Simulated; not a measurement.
# H_i (antibonding, by N) (−1) in a 72-atom cell of Ca3Al2N4 (C2/c), part 2 of 3

How does the lattice of Ca3Al2N4 (C2/c) respond to H_i (antibonding, by N) at charge −1, and which states lie at the filling edge? The model is a cell of 72 host atoms with 1 H put in.

Plane-wave PAW DFT, PBEsol; relaxation and single points of a defect supercell at fixed charge in a uniform background.

So far: Set-up; Relaxing the atoms, PBEsol.

**2. Relaxing the atoms, PBEsol (continued)**

Level of this step: plane-wave PAW DFT, PBEsol; relaxation of all atoms of a defect supercell at fixed charge in a uniform background; PAW set soft_1.

The steps of the relaxation:

```
step  energy less that of the first step (eV)  largest force component (eV/Å)
   1                                   0.0000                          3.5841
   2                                  -1.4841                          1.5484
   3                                  -2.0592                          2.1992
   4                                  -2.2450                          0.6149
   5                                  -2.4426                          0.5517
   6                                  -2.5238                          1.0109
   7                                  -2.6452                          0.6833
   8                                  -2.7734                          0.2203
   9                                  -2.6602                          0.3811
  10                                  -2.8055                          0.0990
  11                                  -2.8156                          0.1163
  12                                  -2.8241                          0.1847
  13                                  -2.8589                          0.7040
  14                                  -3.1174                          1.7095
  15                                  -3.6344                          1.7864
  16                                  -4.0340                          1.3827
  17                                  -4.3399                          0.6356
  18                                  -4.5291                          0.4480
  19                                  -4.6877                          0.2306
  20                                  -4.7515                          0.0436
  21                                  -4.7528                          0.0143
```

Relaxation step 9 was tried and not accepted.

The atoms that moved most (Å, from the sites as typed, ahead of the random displacement, the mean shift of all atoms taken out):

| atom | dx | dy | dz | length |
| --- | --- | --- | --- | --- |
| H73 | 0.270 | 1.782 | 1.263 | 2.201 |
| N41 | -0.048 | -0.111 | -0.183 | 0.219 |
| N51 | 0.038 | -0.111 | 0.137 | 0.181 |
| Ca7 | -0.068 | -0.086 | -0.125 | 0.166 |
| Ca20 | 0.063 | -0.093 | 0.093 | 0.146 |
| N68 | 0.053 | 0.042 | -0.111 | 0.130 |
| N59 | -0.061 | 0.041 | 0.075 | 0.105 |
| Ca24 | -0.011 | -0.027 | -0.073 | 0.079 |

The largest force component ends at 0.0143 eV/Å, within the tolerance of 0.02 eV/Å. The energy fell by 4.75 eV, counted from the randomly displaced start.

Neighbours of H73 at the end:

| atom | distance (Å) |
| --- | --- |
| Ca21 | 2.029 |
| Ca3 | 2.033 |
| Ca20 | 2.122 |
| Ca7 | 2.124 |
| N68 | 2.440 |
| N59 | 2.441 |
| N51 | 2.613 |
| N41 | 2.626 |

**3. Single point on the relaxed structure**

Defect states can disperse in a cell of this size, so the energy is taken again at a 2×2×2 shifted mesh, on the relaxed structure. This run also reports how far each state near the gap is spread.

The sampling is now a 2×2×2 shifted mesh.

File qm1.point/input.yaml:

```yaml
crystal:
  checkpoint: "../qm1.relax.run"
  host: checkpoint
total_charge: -1
basis:
  ecutwfc: 420
  xc_grid: 2
hamiltonian:
  xc: pbesol
  pseudopotentials: { kind: paw, paw: { folder: soft_1 }, xc_functional: pbe }
kpoints:
  mp_grid: { grid: [2, 2, 2], shift: [0.5, 0.5, 0.5] }
scf:
  occupations: { method: fermi_dirac, width: 0.01 }
  max_iter: 100
output:
  forces: true
  eigenvalues: true
  charged_corrections:
    epsilon: [[5.63, 0.0, 0.04], [0.0, 5.68, 0.0], [0.04, 0.0, 5.48]]
    static_epsilon: [[16.38, 0.0, -0.46], [0.0, 16.13, 0.0], [-0.46, 0.0, 22.65]]
    defect_position: [0.416075, 0.600323, 0.369555]
  eigenstates: { localisation: true }
  populations: true
  band_densities: [{ bands: [v1, v1] }, { bands: [c1, c1] }]
  write_density: true
  write_potential: true
  volumetric_format: npy
  elf: true
checkpoint:
  read: "../qm1.relax.run"
  write: "../qm1.point.run"
  compress: false
  write_wavefunctions: false
  write_every: 100000
```

On the command line:

```
$ dft run input.yaml --threads 4 --pin off --max-ram 7536MiB --backend cpu --events-out ev --progress --plain --runs-dir out
```

Numbers of over 12 decimals in the logs are rounded to 6 here.

What it wrote:

```text
[...]
crystal.checkpoint: the structure is that of <dir>, a `relax` run, at its step 21: its result, under pbesol at a charge of -1 e; 73 atoms read, 0 with a starting moment; crystal.structure_sha256 for this input is
[...]
Crystal: 73 atoms, lattice volume = 943.400 Å³
Basis set: ecut = 420 eV, 18479 PW (Γ), exchange–correlation on 144×160×180 points (8 copies of the dense FFT grid, shifted against one another)
Bands: 298, of which v1, the nominal top of the filled ones, is band 225 counted from 1 (224 counted from 0)
Symmetry: 1 space group operations
[...]
k-points: 4 of 8 (time reversal used)
[...]
Stability of the state it starts from, as read at its close in the unpolarized treatment: not read negative (Ritz values of 1 − χ₀K, real part plus size of imaginary part, from 1.1 to 1.4, by its mixing steps under no symmetry)
[...]
iter 1 solved again at ethr=7.41e-7 eV; its pass at ethr=3.10e-3 eV (dr2=3.33e-3 eV) is discarded
SCF iter   1: F=—  HF=-63646.531251 eV  |F-HF|=—  |Δ(HF+E_count)|=         —  Δρ=7.77e-4  dr2=5.73e-3  ethr=7.41e-7  ⟨swp⟩=10.8  Hψ=8618  notcnv=0  defer=6
eigensolver tolerance schedule calibrated: the retry pair's looser diagonalisation under-reported the residual by θ = 0.42 (0.12/decade); [...]
[...]
SCF iter   2: F=—  HF=-63646.530105 eV  |F-HF|=—  |Δ(HF+E_count)|=   1.15e-3  Δρ=3.79e-4  dr2=7.75e-4  ethr=7.41e-7  ⟨swp⟩=2.5  Hψ=1892  notcnv=0  defer=26
[...]
SCF iter   7: F=-63646.529761 eV  HF=-63646.529761 eV  |F-HF|=7.60e-9  |Δ(HF+E_count)|=   3.67e-8  Δρ=1.32e-6  dr2=1.83e-8  ethr=1.66e-11  ⟨swp⟩=15.0  Hψ=8244  notcnv=0
SCF 1 converged in 7 iterations: F = -63646.529761 eV  dr2 = 1.83e-8
[...]
SCF converged after 7 iterations
Free energy (F): -63646.529761 eV
[...]
Internal energy: -63646.529761 eV  (E = F + TS)
E sigma→0 (E₀):  -63646.529761 eV
Fermi energy:    10.030826 eV
[...]
--- Forces (eV/Å), atoms counted from 1 ---
  atom   1  Ca     0.00730382     0.00977362    -0.00288302
  atom   2  Ca     0.00636828     0.00711503    -0.00968496
  atom   3  Ca     0.01522184     0.00750358    -0.01496795
  [... 9 atoms left out ...]
  atom  13  Ca     0.00924466    -0.01189324    -0.00475677
  [... 6 atoms left out ...]
  atom  20  Ca    -0.00541239     0.00434409    -0.02604355
  atom  21  Ca     0.02102956     0.04533193    -0.00338733
  [... 3 atoms left out ...]
  atom  25  Al    -0.01256538    -0.01740925     0.00741260
  [... 5 atoms left out ...]
  atom  31  Al    -0.00865286     0.01124491    -0.00426737
  [... 9 atoms left out ...]
  atom  41  N      0.02342282     0.00813425     0.01622338
  [... 14 atoms left out ...]
  atom  56  N     -0.00022112     0.00190647    -0.02117724
  [... 12 atoms left out ...]
  atom  69  N     -0.02183915     0.01445685    -0.00124123
  [... 3 atoms left out ...]
  atom  73  H     -0.01789424    -0.01245308     0.00274151
  max |Σ_I F_I| component: 4.52e-6 eV/Å
[...]
F Makov-Payne    = n/a  (the rows are of the electrons' constant alone; dft place-levels tells what screens the charge)
[...]
--- Band table (eV) ---
[...]
[... further k-points left out ...]
--- Löwdin populations: 73 sites ---
  site symbol       q [e]
     0     Ca      8.3152
     1     Ca      8.3156
     2     Ca      8.3009
  [... 9 atoms left out ...]
    12     Ca      8.2734
  [... 6 atoms left out ...]
    19     Ca      8.3082
    20     Ca      8.3008
  [... 3 atoms left out ...]
    24     Al      2.3825
  [... 5 atoms left out ...]
    30     Al      2.3795
  [... 9 atoms left out ...]
    40      N      6.2969
  [... 14 atoms left out ...]
    55      N      6.3018
  [... 12 atoms left out ...]
    68      N      6.3022
  [... 3 atoms left out ...]
    72      H      1.6654
  spilling = 0.020685 (of n_electrons = 450.000000)
--- Band densities, each state counted as filled ---
  window                                       electrons  max residual (eV)  cut levels
  bands: [v1, v1]                               2.000000            8.7e-10           0
  bands: [c1, c1]                               2.000000             9.9e-5           0
```

It took 75 s on 4 threads of Arm Neoverse V2, shared host; peak memory 4.9 GiB; 4.7 min of CPU time.

Reading the cycles: dr2 is the Hartree energy of the density residual (eV), the measure of convergence; HF is the Harris–Foulkes estimate of the energy, which meets the free energy F at convergence.

Under PBEsol at a 2×2×2 shifted mesh the largest force component on this structure is 0.05 eV/Å.

States next to the filling edge at the first k-point, on the run's own zero (eigenstates.tsv). The participation number counts the atoms that a state is spread over, of 73; bands count from 0.

| spin | band | energy (eV) | occupation | participation | largest share on | share |
| --- | --- | --- | --- | --- | --- | --- |
| both | 219 | 8.177 | 2.00 | 35.6 | N72 | 0.05 |
| both | 220 | 8.191 | 2.00 | 38.4 | N55 | 0.06 |
| both | 221 | 8.206 | 2.00 | 35.2 | N48 | 0.07 |
| both | 222 | 8.292 | 2.00 | 36.0 | N71 | 0.05 |
| both | 223 | 8.309 | 2.00 | 31.9 | N72 | 0.07 |
| both | 224 | 8.750 | 2.00 | 10.7 | H73 | 0.23 |
| both | 225 | 11.237 | 0.00 | 44.8 | Ca18 | 0.04 |
| both | 226 | 11.560 | 0.00 | 40.0 | Ca22 | 0.05 |
| both | 227 | 11.631 | 0.00 | 43.5 | Ca23 | 0.05 |
| both | 228 | 11.682 | 0.00 | 49.8 | Ca8 | 0.04 |
| both | 229 | 11.701 | 0.00 | 41.0 | Ca11 | 0.05 |

Under PBEsol at the first k-point of a 2×2×2 shifted mesh, the highest filled state is spread over 11 of 73 atoms, and the lowest empty one, 2.49 eV above it, is spread over 45 of 73 atoms.

Valence electrons by atom (Löwdin), nearest atoms first, with the excess over far atoms of the same element, which can also hold differences between inequivalent host sites (the log counts sites from 0):

| atom | distance from the centre (Å) | electrons | excess |
| --- | --- | --- | --- |
| N41 | 1.08 | 6.297 | -0.009 |
| Ca21 | 1.62 | 8.301 | 0.000 |
| Ca13 | 2.17 | 8.273 | -0.028 |
| H73 | 2.20 | 1.665 | - |
| Al25 | 2.35 | 2.382 | 0.003 |
| Ca3 | 2.64 | 8.301 | 0.000 |
| N69 | 2.69 | 6.302 | -0.004 |
| Ca20 | 2.93 | 8.308 | 0.007 |

Smooth density of the highest filled band in the ac plane at fractional y = 0.600, through the centre, with atoms of Ca and Al and N and H within 0.45 Å of it.

Values in Å⁻³, 13 rows by 16 columns, each cell a mean:
```
0.00 0.00 0.00 0.00 0.00 0.00 0.00 0.00 0.00 0.00 0.00 0.00 0.00 0.00 0.00 0.00
0.00 0.00 0.00 0.00 0.00 0.00 0.00 0.00 0.00 0.00 0.00 0.00 0.00 0.00 0.00 0.00
0.00 0.00 0.00 0.00 0.00 0.00 0.00 0.00 0.00 0.00 0.00 0.00 0.00 0.00 0.00 0.00
0.00 0.00 0.00 0.00 0.00 0.00 0.00 0.00 0.00 0.00 0.00 0.00 0.00 0.00 0.00 0.00
0.00 0.00 0.00 0.00 0.00 0.00 0.00 0.00 0.00 0.00 0.00 0.00 0.00 0.00 0.00 0.00
0.00 0.00 0.00 0.00 0.00 0.00 0.00 0.00 0.01 0.01 0.00 0.00 0.00 0.00 0.00 0.00
0.00 0.00 0.00 0.00 0.00 0.00 0.01 0.00 0.01 0.01 0.00 0.00 0.00 0.00 0.00 0.00
0.00 0.00 0.00 0.00 0.00 0.00 0.00 0.00 0.05 0.20 0.18 0.02 0.00 0.00 0.00 0.00
0.00 0.00 0.00 0.00 0.00 0.00 0.00 0.02 0.01 0.05 0.13 0.04 0.01 0.06 0.03 0.00
0.03 0.00 0.00 0.00 0.00 0.00 0.00 0.01 0.02 0.01 0.00 0.00 0.00 0.06 0.08 0.10
0.02 0.01 0.00 0.00 0.00 0.00 0.00 0.00 0.00 0.00 0.00 0.00 0.00 0.00 0.00 0.02
0.00 0.00 0.00 0.00 0.00 0.00 0.00 0.00 0.00 0.00 0.00 0.00 0.00 0.00 0.00 0.00
0.00 0.00 0.00 0.00 0.00 0.00 0.00 0.00 0.00 0.00 0.00 0.00 0.00 0.00 0.00 0.00
```
Columns run along a (9.9 Å), rows up along c (13.3 Å). Atoms in or near the plane, at fractional coordinates: Ca at (0.17, 0.42), Ca at (0.17, 0.93), Ca at (0.40, 0.46), Ca at (0.40, 0.96), Al at (0.45, 0.16), Al at (0.45, 0.67), N at (0.90, 0.28), N at (0.89, 0.79), H at (0.62, 0.38).

Smooth density of the lowest empty band in the ac plane at fractional y = 0.600, through the centre, with atoms of Ca and Al and N and H within 0.45 Å of it.

Ten steps, logarithmic in the rise over the least value, from '0' (0.01 × 1e-2 Å⁻³) to '9' (1.59 × 1e-2 Å⁻³), each cell a mean:
```
1257643334898788876544320121
2235666532454789999876421122
3445567641001579999986520023
3444446653201357999986422002
2233444454311333689986346432
6532466423433576545775335676
7775367641111578876533212467
6777534553210267888753221135
5666642133332125677654333103
3455443234433321345553234310
2333322246653222112332003310
2233222235664111111222102332
1133333224576422111234432222
1224555421133224442245543101
3445566531223223565213443112
3444336642234433344311344201
2333322343112332223210156520
0012333222212321122322135532
2332135530002455554322222321
3455422553100156766530133101
3456654223322125677653033301
3456666543333223567764235530
2455666787653232246776316752
2456555688996455422566412542
```
Columns run along a (9.9 Å), rows up along c (13.3 Å). Atoms in or near the plane, at fractional coordinates: Ca at (0.17, 0.42), Ca at (0.17, 0.93), Ca at (0.40, 0.46), Ca at (0.40, 0.96), Al at (0.45, 0.16), Al at (0.45, 0.67), N at (0.90, 0.28), N at (0.89, 0.79), H at (0.62, 0.38).

Valence density in the ac plane at fractional y = 0.600, through the centre, with atoms of Ca and Al and N and H within 0.45 Å of it. It is the smooth field of the valence electrons, not physical close to the nuclei.

Ten steps, logarithmic in the rise over the least value, from '0' (0.0 e/Å³) to '9' (5.2 e/Å³), each cell a mean:
```
4356763125898631111111113444
2258998522456521000011111122
0136999742234321000012232210
1112577642345543100013466532
3222334322346664311013578874
4333566543334554322222368886
4323567764322343322222235665
3222356665421122211111223343
2111223444332233210011234332
2111111223222344321002356653
3211111246653233332101357875
4322211258997422222111235776
4356753126898632222111123454
2368997412466534553211111122
0137999732233223566422222110
1012577642344432344422456532
3222334322355543222222468875
5333455543345543222222358887
5433567764322333211221235676
3322356665421122210111223344
2211223444332233210001234332
2111111223322344321001356654
3211111246653334432101357875
4322211247997423332111235776
```
Columns run along a (9.9 Å), rows up along c (13.3 Å). Atoms in or near the plane, at fractional coordinates: Ca at (0.17, 0.42), Ca at (0.17, 0.93), Ca at (0.40, 0.46), Ca at (0.40, 0.96), Al at (0.45, 0.16), Al at (0.45, 0.67), N at (0.90, 0.28), N at (0.89, 0.79), H at (0.62, 0.38).

(Part 2 of 3 ends here.)

[Logs are printed without paths, hosts, clocks, repeated set-up lines and the standing remarks that a program may print on its own settings, such as how far it seeks lower states.]

[Hosts, paths, dates, database ids (printed as entryN), source tags and the programs' standing remarks are cut or masked in the printed files.]

[A defect's name tells the site on which it was built; relaxed atoms can leave that site.]

[For some hosts the program warned that the k-mesh of the response run may be too coarse for force constants and the static dielectric constant; such warnings are not shown here.]
